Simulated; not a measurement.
# Cs2NaYBr6: spectral function in the small cell's zone

How much of the parent's band structure survives the superstructure in Cs2NaYBr6? Spin–orbit coupling is left out of the bands unless a step names it.

Main program and level: unnamed code; DFT, LDA, plane-wave PAW, default files, scalar-relativistic.

### 1. Starting point

It takes space group Fm-3m (No. 225, cubic). The conventional cell has a = 11.305 Å, b = 11.305 Å, c = 11.305 Å, α = 90.00°, β = 90.00°, γ = 90.00°. Nearest to Cs lie 12 Br at 4.00 Å. Y has 6 Br at 2.77 Å nearest. Nearest to Br lie 1 Y at 2.77 Å and 1 Na at 2.89 Å and 4 Cs at 4.00 Å. Nearest to Na lie 6 Br at 2.89 Å. Farther neighbours and most contacts between anions are not listed.

### 2. Unfolding onto the small cell

The supercell folds the bands of 2 small cells together. Projecting each state on the small cell's wave vectors undoes that and gives the initial-state part of what angle-resolved photoemission maps, without matrix elements.

input.yaml

```yaml
crystal:
  lattice:
    - [0.0, 5.65235, 5.65235]
    - [5.65235, 0.0, 5.65235]
    - [5.65235, 5.65235, 0.0]
  atoms:
    - { symbol: Cs, position: [0.75, 0.75, 0.75] }
    - { symbol: Cs, position: [0.25, 0.25, 0.25] }
    - { symbol: "Y", position: [0.0, 0.0, 0.0] }
    - { symbol: Br, position: [0.7554, 0.7554, 0.2446] }
    - { symbol: Br, position: [0.2446, 0.2446, 0.7554] }
    - { symbol: Br, position: [0.7554, 0.2446, 0.7554] }
    - { symbol: Br, position: [0.2446, 0.7554, 0.7554] }
    - { symbol: Br, position: [0.2446, 0.7554, 0.2446] }
    - { symbol: Br, position: [0.7554, 0.2446, 0.2446] }
    - { symbol: Na, position: [0.5, 0.5, 0.5] }
kpoints:
  mp_grid: { grid: [4, 4, 4] }
  band_path:
    path:
      - [[0.0, 0.0, 0.0], [0.5, 0.0, 0.5], [0.625, 0.25, 0.625]]
      - [[0.375, 0.375, 0.75], [0.0, 0.0, 0.0], [0.5, 0.5, 0.5], [0.5, 0.25, 0.75], [0.5, 0.0, 0.5]]
    npoints: 8
scf:
  occupations: { method: fermi_dirac, width: 0.02 }
  n_extra_bands: 19
hamiltonian:
  xc: lda
  pseudopotentials: { kind: paw }
output:
  forces: true
  stress: true
  dos:
    projected: true
    de: 0.05
    e_range: [-30, 12]
    nscf_kmesh: { grid: [6, 6, 6] }
  fatbands: true
  eigenstates:
    kpoints:
      - [0.0, 0.0, 0.0]
      - [0.0625, 0.0, 0.0625]
      - [0.125, 0.0, 0.125]
      - [0.1875, 0.0, 0.1875]
      - [0.25, 0.0, 0.25]
      - [0.3125, 0.0, 0.3125]
      # [... 45 more points ...]
      - [-0.375, -0.375, 0.0]
      - [-0.4375, -0.4375, 0.0]
    e_range: [-12.0, 8.0]
    unfold: { supercell_matrix: [[0, 1, 1], [1, 0, 1], [1, 1, 0]] }
```

Command:

```
$ dft run input.yaml --threads 4 --pin off --max-ram 10240MiB --backend cpu --events-out ev --progress --plain --runs-dir out
```

Numbers of over 12 decimals in the logs are rounded to 6 here.

What it wrote:

```text
scf.n_extra_bands = 19 over 40 filled bands (N_el = 80.0): the run solves 59 bands
Engine: dft, x86_64-unknown-linux-gnu
Pseudopotentials: kind: paw
Pseudopotential: Cs, paw, valence charge 9, recommended cutoff 420 eV (normal), Cs.paw
Pseudopotential: Y, paw, valence charge 11, recommended cutoff 420 eV (normal), Y.paw
Pseudopotential: Br, paw, valence charge 7, recommended cutoff 420 eV (normal), Br.paw
Pseudopotential: Na, paw, valence charge 9, recommended cutoff 420 eV (normal), Na.paw
Functional definition: SPW92
  exchange = slater_x
  correlation = pw_c
Crystal: 10 atoms, lattice volume = 361.175 Å³
Basis set: ecut = 420 eV, 7119 PW (Γ)
Bands: 59, of which v1, the nominal top of the filled ones, is band 40 counted from 1 (39 counted from 0)
Symmetry: 48 space group operations
Space group: Fm-3m (ITA 225), of the structure as read, at distance tolerance 7.1e-5 Å
k-points: 8 of 64
Non-local potential: Cs, projectors of the file, l = 0: 3, l = 1: 2, l = 2: 2, l = 3: 2
Non-local potential: Y, projectors of the file, l = 0: 3, l = 1: 2, l = 2: 2, l = 3: 1
Non-local potential: Br, projectors of the file, l = 0: 2, l = 1: 2, l = 2: 2
Non-local potential: Na, projectors of the file, l = 0: 3, l = 1: 2, l = 2: 1
PAW form: soft (Blöchl's): semilocal exchange-correlation on the pseudo side does not see the compensation charge
PAW frozen core: Cs, regenerated for the run's functional, and the local potential with it (the file was generated under x = pbe(κ = 0.804, μ = 0.219515), c = pbe(β = 0.066725))
PAW frozen core: Y, regenerated for the run's functional, and the local potential with it (the file was generated under x = pbe(κ = 0.804, μ = 0.219515), c = pbe(β = 0.066725))
PAW frozen core: Br, regenerated for the run's functional, and the local potential with it (the file was generated under x = pbe(κ = 0.804, μ = 0.219515), c = pbe(β = 0.066725))
PAW frozen core: Na, regenerated for the run's functional, and the local potential with it (the file was generated under x = pbe(κ = 0.804, μ = 0.219515), c = pbe(β = 0.066725))
PAW one-centre angular grid: Cs, 194 points (default); XC on 64 Gauss nodes
PAW one-centre angular grid: Y, 590 points (default); XC on 64 Gauss nodes
PAW one-centre angular grid: Br, 110 points (default); XC on 64 Gauss nodes
PAW one-centre angular grid: Na, 110 points (default); XC on 64 Gauss nodes
Initial density: superposition of atomic densities (neutral atoms: chi_scale 0, normalization atom), corrected by the library's trained network
Initial wavefunctions: pseudopotential atomic-orbital guess
Functional: x = slater, c = lda
SCF iter   1: F=—  HF=-32403.349971 eV  |F-HF|=—  |Δ(HF+E_count)|=         —  Δρ=4.25e-3  dr2=3.97e-2  ethr=1.77e-3  ⟨swp⟩=8.6  Hψ=2606  notcnv=0  defer=30
preconditioner: auto → Resta (q_TF=auto, 2.122 Å⁻¹)  ε∞=2.9  [insulator: Δε(μ)=4.029 eV  Ē_g=11.076 eV  σ=0.020 eV  W_gap=1.00  n_scr=58 (ndim 8)  ℏωp=15.1 eV  f_vac=0.028  D(μ)=0.00/eV (n_scr^D=0)  ε∞_Penn≈2.9]
SCF iter   2: F=—  HF=-32403.343160 eV  |F-HF|=—  |Δ(HF+E_count)|=   6.81e-3  Δρ=2.12e-3  dr2=1.14e-2  ethr=4.96e-5  ⟨swp⟩=2.5  Hψ=903  notcnv=0  defer=103
SCF iter   3: F=—  HF=-32403.341159 eV  |F-HF|=—  |Δ(HF+E_count)|=   2.00e-3  Δρ=3.99e-4  dr2=5.00e-4  ethr=1.42e-5  ⟨swp⟩=2.0  Hψ=527  notcnv=0  defer=105
SCF iter   4: F=—  HF=-32403.341131 eV  |F-HF|=—  |Δ(HF+E_count)|=   2.76e-5  Δρ=7.99e-5  dr2=3.68e-5  ethr=6.24e-7  ⟨swp⟩=2.0  Hψ=591  notcnv=0  defer=105
SCF iter   5: F=—  HF=-32403.341059 eV  |F-HF|=—  |Δ(HF+E_count)|=   7.21e-5  Δρ=2.97e-5  dr2=4.01e-6  ethr=4.60e-8  ⟨swp⟩=2.0  Hψ=497  notcnv=0  defer=105
SCF iter   6: F=—  HF=-32403.341061 eV  |F-HF|=—  |Δ(HF+E_count)|=   1.90e-6  Δρ=5.63e-6  dr2=2.23e-7  ethr=5.02e-9  ⟨swp⟩=2.6  Hψ=612  notcnv=0  defer=105
SCF iter   7: F=-32403.341061 eV  HF=-32403.341061 eV  |F-HF|=3.73e-9  |Δ(HF+E_count)|=   8.81e-8  Δρ=1.23e-6  dr2=1.39e-8  ethr=1.25e-10  ⟨swp⟩=16.1  Hψ=2732  notcnv=0
SCF 1 converged in 7 iterations: F = -32403.341061 eV  dr2 = 1.39e-8
  greatest PAW one-centre occupation: 0.999 electrons in one spin orbital (limit 2), on the Na atom at site 9 (counted from 0), in its partial waves of l = 0
NSCF: frozen V_eff on 50 k-points
NSCF: frozen V_eff on 16 k-points
[...]
SCF converged after 7 iterations
Free energy (F): -32403.341061 eV
Harris-Foulkes:  -32403.341061 eV  (|F-HF|=3.73e-9)
Internal energy: -32403.341061 eV  (E = F + TS)
E sigma→0 (E₀):  -32403.341061 eV
Fermi energy:    4.101999 eV
--- Per-component energies (eV) ---
  E_band       = -627.109745
  E_kinetic    = 1514.867755
  E_local      = -4322.873290  (includes V_loc(G=0)·N_el)
  E_nonlocal   = 665.872588
  E_hartree    = 1432.298938
  E_xc         = -2125.472770
  E_vxc        = -1133.826358  (∫ρ·V_xc dr)
  E_paw        = -25738.615596  (= ΣΔE_a)
  E_vpaw       = -215.750433  (= ΣTr[D̂ρ^β])
  E_aug_tail   = -0.000009  (compensation charges beyond the density's cutoff)
  E_ewald      = -3831.669334
  E_core_change = 2.250656  (= ΣΔE_core)
  E_smearing   = -0.000000  (= −TS)
  E_closure    = 0.000000  (closes the sum)
  Σ components = -32403.341061   (vs F -32403.341061, Δ=0.00e0)
--- Forces (eV/Å), atoms counted from 1 ---
  atom   1  Cs     0.00000000    -0.00000000     0.00000000
  atom   2  Cs     0.00000000     0.00000000    -0.00000000
  atom   3  Y     -0.00000000     0.00000000     0.00000000
  atom   4  Br    -0.00000000     0.00000000     0.07434083
  atom   5  Br     0.00000000    -0.00000000    -0.07434083
  atom   6  Br    -0.00000000     0.07434083     0.00000000
  atom   7  Br     0.07434083     0.00000000    -0.00000000
  atom   8  Br     0.00000000    -0.07434083    -0.00000000
  atom   9  Br    -0.07434083    -0.00000000     0.00000000
  atom  10  Na     0.00000000    -0.00000000    -0.00000000
  max |Σ_I F_I| component: 7.63e-17 eV/Å
--- Stress (GPa, compression-positive) ---
       -1.737545       0.000000       0.000000
        0.000000      -1.737545      -0.000000
       -0.000000      -0.000000      -1.737545
  P = ⅓ Tr σ = -1.7375 GPa (-17.375 kbar)
--- Band table (eV; the first three rows and the last of 8) ---
  k-point 0: bands = [... 36 lower, 1.8012, 2.0532, 2.0532, 2.0532, 6.1394, 6.1394, 6.1394, 6.1980, ... 15 higher]
  k-point 1: bands = [... 36 lower, 1.7565, 1.8889, 1.8889, 1.9570, 6.2114, 6.2875, 6.2875, 6.8231, ... 15 higher]
  k-point 2: bands = [... 36 lower, 1.6993, 1.7323, 1.7323, 1.7898, 6.2729, 6.4090, 6.4090, 7.7586, ... 15 higher]
  k-point 7: bands = [... 36 lower, 1.3700, 1.4762, 1.7890, 1.7890, 6.4349, 6.4349, 6.7018, 7.3442, ... 15 higher]
```

Run time: 24 s. Hardware: 4 threads of AMD EPYC 9R14 (Zen 4), shared host; peak memory 1.2 GiB.

This step gave:

```yaml
free_energy: -32403.3411 eV
fermi_energy: 4.102 eV
symmetry_operations: 48
pressure: -1.738 GPa
gap_on_the_k_mesh: 4.086 eV
zero_of_energy: valence-band maximum
share_of_occupied_states_in_no_projected_shell: 0.0032 of the occupied states in the window
gap_on_the_path: 4.086 eV
least_direct_gap_on_the_path: 4.086 eV
valence_top_on_path: 0 eV
```

A(k,E), total over k along the path and E. Zero: valence-band maximum.

Values in eV⁻¹, 12 rows by 16 columns, each cell a mean:
```
1.81 2.17 2.38 3.18 3.73 2.97 1.95 1.78 2.14 2.21 1.42 1.94 2.73 1.85 1.53 3.04
2.22 2.17 1.83 1.37 0.81 1.70 2.29 2.23 2.37 2.27 2.61 2.32 1.70 2.20 2.44 1.03
1.93 1.54 1.29 1.07 1.02 1.07 1.71 1.94 1.38 0.86 0.77 0.82 1.06 1.04 0.80 0.98
0.31 0.19 0.15 0.13 0.13 0.14 0.24 0.32 0.19 0.15 0.17 0.15 0.14 0.16 0.15 0.13
0.19 0.15 0.14 0.14 0.14 0.14 0.17 0.19 0.16 0.15 0.18 0.16 0.14 0.16 0.16 0.14
2.86 2.18 1.88 1.75 1.52 1.79 2.53 2.88 2.13 1.92 1.89 1.91 1.90 1.88 1.89 1.64
2.57 3.16 3.40 3.27 3.37 3.25 2.83 2.55 3.11 2.94 2.84 2.88 3.15 3.14 2.87 3.21
0.33 0.39 0.44 0.67 0.77 0.65 0.38 0.32 0.47 0.76 0.81 0.80 0.63 0.61 0.81 0.79
0.12 0.12 0.13 0.13 0.13 0.13 0.12 0.12 0.13 0.14 0.15 0.14 0.13 0.14 0.14 0.13
1.56 1.57 1.58 1.57 1.56 1.57 1.56 1.56 1.56 1.53 1.49 1.52 1.57 1.53 1.51 1.55
0.32 0.30 0.30 0.31 0.32 0.31 0.31 0.32 0.31 0.34 0.39 0.36 0.31 0.34 0.37 0.32
0.04 0.04 0.04 0.04 0.04 0.04 0.04 0.04 0.04 0.04 0.05 0.05 0.04 0.04 0.05 0.04
```
Columns: k along the path (Å⁻¹) from 0 to 4.20 (not evenly spaced); rows upwards: E (eV) from -9.65 to 8.15.

The electronic bands at the labelled points (eV, zero at the valence-band maximum; v1 is the highest filled band, c1 the lowest empty one):

| point | v4 | v3 | v2 | v1 | c1 | c2 | c3 | c4 |
| --- | --- | --- | --- | --- | --- | --- | --- | --- |
| Γ | -0.25 | 0.00 | 0.00 | 0.00 | 4.09 | 4.09 | 4.09 | 4.14 |
| halfway | -0.38 | -0.28 | -0.28 | -0.01 | 4.12 | 4.36 | 4.36 | 4.87 |
| X | -0.72 | -0.44 | -0.44 | -0.02 | 4.15 | 4.65 | 4.65 | 4.99 |
| halfway | -0.62 | -0.51 | -0.43 | -0.05 | 4.18 | 4.62 | 4.63 | 5.06 |
| U | -0.57 | -0.48 | -0.42 | -0.13 | 4.25 | 4.54 | 4.58 | 5.25 |
| jump to K | -0.57 | -0.48 | -0.42 | -0.13 | 4.25 | 4.54 | 4.58 | 5.25 |
| halfway | -0.31 | -0.27 | -0.21 | -0.12 | 4.24 | 4.27 | 4.30 | 5.00 |
| Γ | -0.25 | 0.00 | 0.00 | 0.00 | 4.09 | 4.09 | 4.09 | 4.14 |
| halfway | -0.30 | -0.16 | -0.16 | -0.10 | 4.16 | 4.23 | 4.23 | 4.77 |
| L | -0.35 | -0.32 | -0.32 | -0.26 | 4.22 | 4.36 | 4.36 | 5.71 |
| halfway | -0.49 | -0.41 | -0.29 | -0.26 | 4.32 | 4.37 | 4.50 | 5.52 |
| W | -0.68 | -0.58 | -0.26 | -0.26 | 4.38 | 4.38 | 4.65 | 5.29 |
| halfway | -0.52 | -0.51 | -0.49 | -0.08 | 4.22 | 4.56 | 4.65 | 5.12 |
| X | -0.72 | -0.44 | -0.44 | -0.02 | 4.15 | 4.65 | 4.65 | 4.99 |

Of the projections kept (Cs s, Cs p, Y s, Y d, Br s, Br p, Na s, not projected), the largest for each band there; the rest of the weight can lie on other orbitals:

| point | v4 | v3 | v2 | v1 | c1 | c2 | c3 | c4 |
| --- | --- | --- | --- | --- | --- | --- | --- | --- |
| Γ | Br p 0.99 | Br p 1.00 | Br p 1.00 | Br p 1.00 | Y d 0.75 | Y d 0.75 | Y d 0.75 | Cs s 0.55 |
| X | Br p 0.98 | Br p 0.99 | Br p 0.99 | Br p 1.00 | Y d 0.80 | Y d 0.82 | Y d 0.82 | Y d 0.45 |
| U | Br p 0.98 | Br p 0.99 | Br p 0.99 | Br p 0.99 | Y d 0.79 | Y d 0.81 | Y d 0.81 | Y d 0.45 |
| K | Br p 0.98 | Br p 0.99 | Br p 0.99 | Br p 0.99 | Y d 0.79 | Y d 0.81 | Y d 0.81 | Y d 0.45 |
| Γ | Br p 0.99 | Br p 1.00 | Br p 1.00 | Br p 1.00 | Y d 0.75 | Y d 0.75 | Y d 0.75 | Cs s 0.55 |
| L | Br p 0.97 | Br p 0.99 | Br p 0.99 | Br p 1.00 | Y d 0.75 | Y d 0.77 | Y d 0.77 | Cs s 0.42 |

Peaks of A(k,E) at the labelled points: for each region the eleven nearest the zero at most, each over 6 % of that point's highest, and the highest may be left out; weight and spread sum the levels within three half widths or 0.3 eV, so near peaks share levels. Peaks of the spectral function:

| point | weight on | E (eV) | A (1/eV) | weight near the peak | rms spread of levels (eV) |
| --- | --- | --- | --- | --- | --- |
| Γ | total | -6.43 | 4.795 | 3 | 0.001 |
| Γ | total | -1.79 | 5.076 | 3.167 | 0.059 |
| Γ | total | -0.59 | 5.994 | 5.926 | 0.186 |
| Γ | total | -0.27 | 5.919 | 5.926 | 0.186 |
| Γ | total | 4.11 | 4.82 | 2.992 | 0.028 |
| Γ | total | 5.41 | 3.588 | 2.993 | 0.266 |
| Γ | total | 5.97 | 2.237 | 2.993 | 0.266 |
| Γ | total | 6.69 | 2.785 | 3.833 | 0.213 |
| Γ | total | 7.13 | 4.654 | 3.833 | 0.213 |
| X | total | -6.41 | 4.798 | 3 | 0.003 |
| X | total | -1.65 | 4.348 | 4.77 | 0.296 |
| X | total | -1.29 | 4.206 | 6.061 | 0.382 |
| X | total | -0.73 | 4.842 | 6.003 | 0.335 |
| X | total | -0.49 | 4.535 | 4.191 | 0.166 |
| X | total | 4.17 | 1.374 | 1.64 | 0.24 |
| X | total | 4.65 | 2.115 | 2.252 | 0.313 |
| X | total | 6.09 | 2.233 | 3.233 | 0.266 |
| X | total | 6.67 | 4.543 | 4.515 | 0.303 |
| X | total | 7.99 | 3.807 | 2.861 | 0.16 |
| M | total | -6.43 | 4.713 | 3 | 0.027 |
| M | total | -2.61 | 1.838 | 1.013 | 0.157 |
| M | total | -1.97 | 2.53 | 2.053 | 0.22 |
| M | total | -1.31 | 4.845 | 5.939 | 0.304 |
| M | total | -0.83 | 4.939 | 4.997 | 0.255 |
| M | total | -0.03 | 2.016 | 1.032 | 0.085 |
| M | total | 4.19 | 0.929 | 1.36 | 0.22 |
| M | total | 4.65 | 1.897 | 1.748 | 0.278 |
| M | total | 7.53 | 5.752 | 5.841 | 0.278 |
| M | total | 7.99 | 4.163 | 5.139 | 0.258 |
| R | total | -6.51 | 4.799 | 3 | 0.001 |
| R | total | -3.05 | 1.721 | 0.959 | 0 |
| R | total | -1.63 | 7.009 | 4.833 | 0.071 |
| R | total | -0.01 | 4.9 | 3.037 | 0.038 |
| R | total | 4.09 | 1.729 | 1.008 | 0.007 |
| R | total | 5.79 | 5.69 | 4.007 | 0.091 |
| R | total | 6.65 | 1.849 | 1.167 | 0.209 |
| R | total | 8.13 | 3.286 | 2 | 0 |

Edge weights, by row:

| state (among the solved points) | E (eV) | k1 | k2 | k3 | weight |
| --- | --- | --- | --- | --- | --- |
| valence top | 0 | 0.5 | 0.5 | 0.5 | 0.989 |
| valence top | 0 | 0 | 0 | 0 | 0.011 |
| conduction bottom | 4.086 | 0 | 0 | 0 | 0.668 |
| conduction bottom | 4.086 | 0.5 | 0.5 | 0.5 | 0.332 |

The DOS has structure finer than the step of the table below, so its rows give means over 2 eV, whole bins alone (the curve runs from -23.3 to 7.67 eV). Peaks (eV: height): total -21.8: 60, -21.1: 60, -12.8: 75.9, -6.4: 113; Br 4p -1.8: 22.8, -1.4: 23.0, -0.8: 22.0, -0.3: 26.4; Cs 5p -6.4: 111; Br 4s -13.1: 14.6, -12.8: 71.5; Y 4d -1.8: 2.80, -1.5: 2.88, 4.3: 12.8, 6.3: 3.54.

* holds the states left over by the projection beside any projected weight of its own, shared among the starred shells. DOS against E, zero at the valence-band maximum; means over each step; 7 of 14 lines; values in states/eV/cell:

| E (eV) | total | Br 4p | Cs 5p | Br 4s | Y 4d | Cs 6s | Na 3s |
| --- | --- | --- | --- | --- | --- | --- | --- |
| -22 | 6.00 | 0.0426 | 0 | 0.0233 | 6.7e-5 | 0.00557 | 7.4e-4 |
| -20 | 2.00 | 0.00414 | 0 | 1.5e-4 | 0.00221 | 0.00208 | 0.00333 |
| -18 | 0 | 0 | 0 | 0 | 0 | 0 | 0 |
| -16 | 0 | 0 | 0 | 0 | 0 | 0 | 0 |
| -14 | 1.09 | 0.00123 | 0.00104 | 0.884 | 0.00849 | 0.0523 | 0.0284 |
| -12 | 4.91 | 0.00477 | 0.00320 | 4.56 | 0.170 | 0.0612 | 0.0596 |
| -10 | 0 | 0 | 0 | 0 | 0 | 0 | 0 |
| -8 | 0 | 0 | 0 | 0 | 0 | 0 | 0 |
| -6 | 6.00 | 0.0754 | 5.89 | 0.0109 | 0.0108 | 0.00585 | 0.00398 |
| -4 | 0.0122 | 0.00970 | 0 | 9.1e-5 | 0 | 2.3e-5 | 8.6e-4 |
| -2 | 9.58 | 8.30 | 0 | 0.0592 | 0.706 | 0.137 | 0.0941 |
| 0 | 8.41 | 8.21 | 0 | 0.0140 | 0.0551 | 0.0287 | 0.00662 |
| 2 | 0 | 0 | 0 | 0 | 0 | 0 | 0 |
| 4 | 3.16 | 0.363 | 0 | 0.0409 | 2.35 | 0.145 | 0.0221 |
| 6 | 8.13 | 0.483 | 0 | 0.313 | 1.20 | 1.04 | 0.357 |

Simulated valence spectra by photon energy, shown to 13 eV, since a deeper line would dwarf them at some energies; the 100 % can be that line's tail at the edge; this run's widths, added to any smearing of the DOS itself: Gaussian 0.35 eV, Lorentzian 0.2 eV plus 0.05 an eV of depth. Table of intensity by binding energy, zero at the valence-band maximum; values in % of the maximum within 13 eV:

| binding energy (eV) | 21.2 eV | 40.8 eV | 150 eV | 1486.7 eV | 5950 eV |
| --- | --- | --- | --- | --- | --- |
| -1.0 | 2.53 | 2.42 | 2.57 | 2.65 | 1.53 |
| -0.5 | 5.77 | 5.33 | 5.47 | 5.89 | 3.23 |
| 0.0 | 38.9 | 34.6 | 34.7 | 39.0 | 20.4 |
| 0.5 | 99.1 | 88.3 | 88.4 | 99.1 | 51.7 |
| 1.0 | 72.2 | 65.9 | 65.5 | 72.0 | 37.8 |
| 1.5 | 92.5 | 90.0 | 85.8 | 89.9 | 46.5 |
| 2.0 | 53.1 | 52.4 | 50.0 | 51.7 | 27.0 |
| 2.5 | 24.3 | 23.5 | 23.8 | 24.7 | 13.7 |
| 3.0 | 9.02 | 8.79 | 8.99 | 9.45 | 5.62 |
| 3.5 | 3.52 | 3.63 | 3.54 | 3.80 | 2.65 |
| 4.0 | 2.74 | 2.95 | 2.65 | 3.04 | 2.48 |
| 4.5 | 3.03 | 3.32 | 2.63 | 3.37 | 3.08 |
| 5.0 | 4.48 | 4.92 | 3.29 | 4.89 | 4.82 |
| 5.5 | 9.48 | 10.3 | 5.77 | 10.0 | 10.3 |
| 6.0 | 36.5 | 39.3 | 19.2 | 37.7 | 39.4 |
| 6.5 | 89.4 | 96.0 | 45.5 | 91.7 | 96.1 |
| 7.0 | 24.1 | 26.1 | 13.2 | 25.1 | 26.3 |
| 7.5 | 7.18 | 7.99 | 4.98 | 7.97 | 8.33 |
| 8.0 | 3.40 | 3.99 | 3.29 | 4.23 | 4.46 |
| 8.5 | 2.01 | 2.55 | 2.85 | 2.97 | 3.18 |
| 9.0 | 1.34 | 1.90 | 2.85 | 2.50 | 2.75 |
| 9.5 | 0.961 | 1.59 | 3.15 | 2.44 | 2.77 |
| 10.0 | 0.728 | 1.48 | 3.75 | 2.69 | 3.15 |
| 10.5 | 0.574 | 1.52 | 4.86 | 3.35 | 4.04 |
| 11.0 | 0.466 | 1.78 | 6.97 | 4.74 | 5.86 |
| 11.5 | - | 2.48 | 11.6 | 7.95 | 10.0 |
| 12.0 | - | 4.56 | 24.6 | 17.2 | 22.0 |
| 12.5 | - | 11.6 | 67.6 | 47.9 | 61.7 |

Maxima picked by a test of local sharpness, so broad peaks and shoulders can be missing; peaks within 0.45 eV of a curve's cut are left out. Valence peaks, by row:

| photon energy (eV) | binding energy (eV) | height (% of the maximum within 13 eV) | main shell | its share (%) |
| --- | --- | --- | --- | --- |
| 21.2 | 6.451 | 93.07 | Cs 5p | 98.57 |
| 21.2 | 1.551 | 93.76 | Br 4p | 92.06 |
| 21.2 | 0.4512 | 100 | Br 4p | 99 |
| 40.8 | 21.2 | 83.58 | Y 4p | 84.15 |
| 40.8 | 12.85 | 16.96 | Br 4s | 76.55 |
| 40.8 | 6.451 | 100 | Cs 5p | 98.35 |
| 40.8 | 1.551 | 91.54 | Br 4p | 82.73 |
| 40.8 | 0.4512 | 88.95 | Br 4p | 97.64 |
| 150 | 21.85 | 260.9 | Na 2p | 94.16 |
| 150 | 12.85 | 100 | Br 4s | 95.75 |
| 150 | 6.451 | 47.27 | Cs 5p | 94.51 |
| 150 | 1.551 | 87.07 | Br 4p | 87.21 |
| 150 | 0.4512 | 89.07 | Br 4p | 97.77 |
| 1487 | 21.15 | 47.14 | Y 4p | 85.8 |
| 1487 | 19.75 | 27.4 | Cs 5s | 69.44 |
| 1487 | 12.85 | 70.95 | Br 4s | 97.55 |
| 1487 | 6.451 | 95.47 | Cs 5p | 97.94 |
| 1487 | 1.551 | 90.98 | Br 4p | 94.81 |
| 1487 | 0.4512 | 100 | Br 4p | 98.94 |
| 5950 | 21.1 | 30.9 | Y 4p | 81.24 |
| 5950 | 19.7 | 35.38 | Cs 5s | 86.15 |
| 5950 | 12.85 | 91.62 | Br 4s | 98.62 |
| 5950 | 6.451 | 100 | Cs 5p | 98.5 |
| 5950 | 1.551 | 47.06 | Br 4p | 95.01 |
| 5950 | 0.4512 | 52.16 | Br 4p | 98.31 |

(Continued in part 2 of 2.)

[Logs are printed without paths, hosts, clocks, repeated set-up lines and the standing remarks that a program may print on its own settings, such as how far it seeks lower states.]

[Hosts, paths, dates, database ids (printed as entryN), source tags and the programs' standing remarks are cut or masked in the printed files.]

[Maps of the electrostatic potential energy from the program leave out the sawtooth potential of an applied field or a dipole correction, so their vacuum need not be flat; work functions include it.]
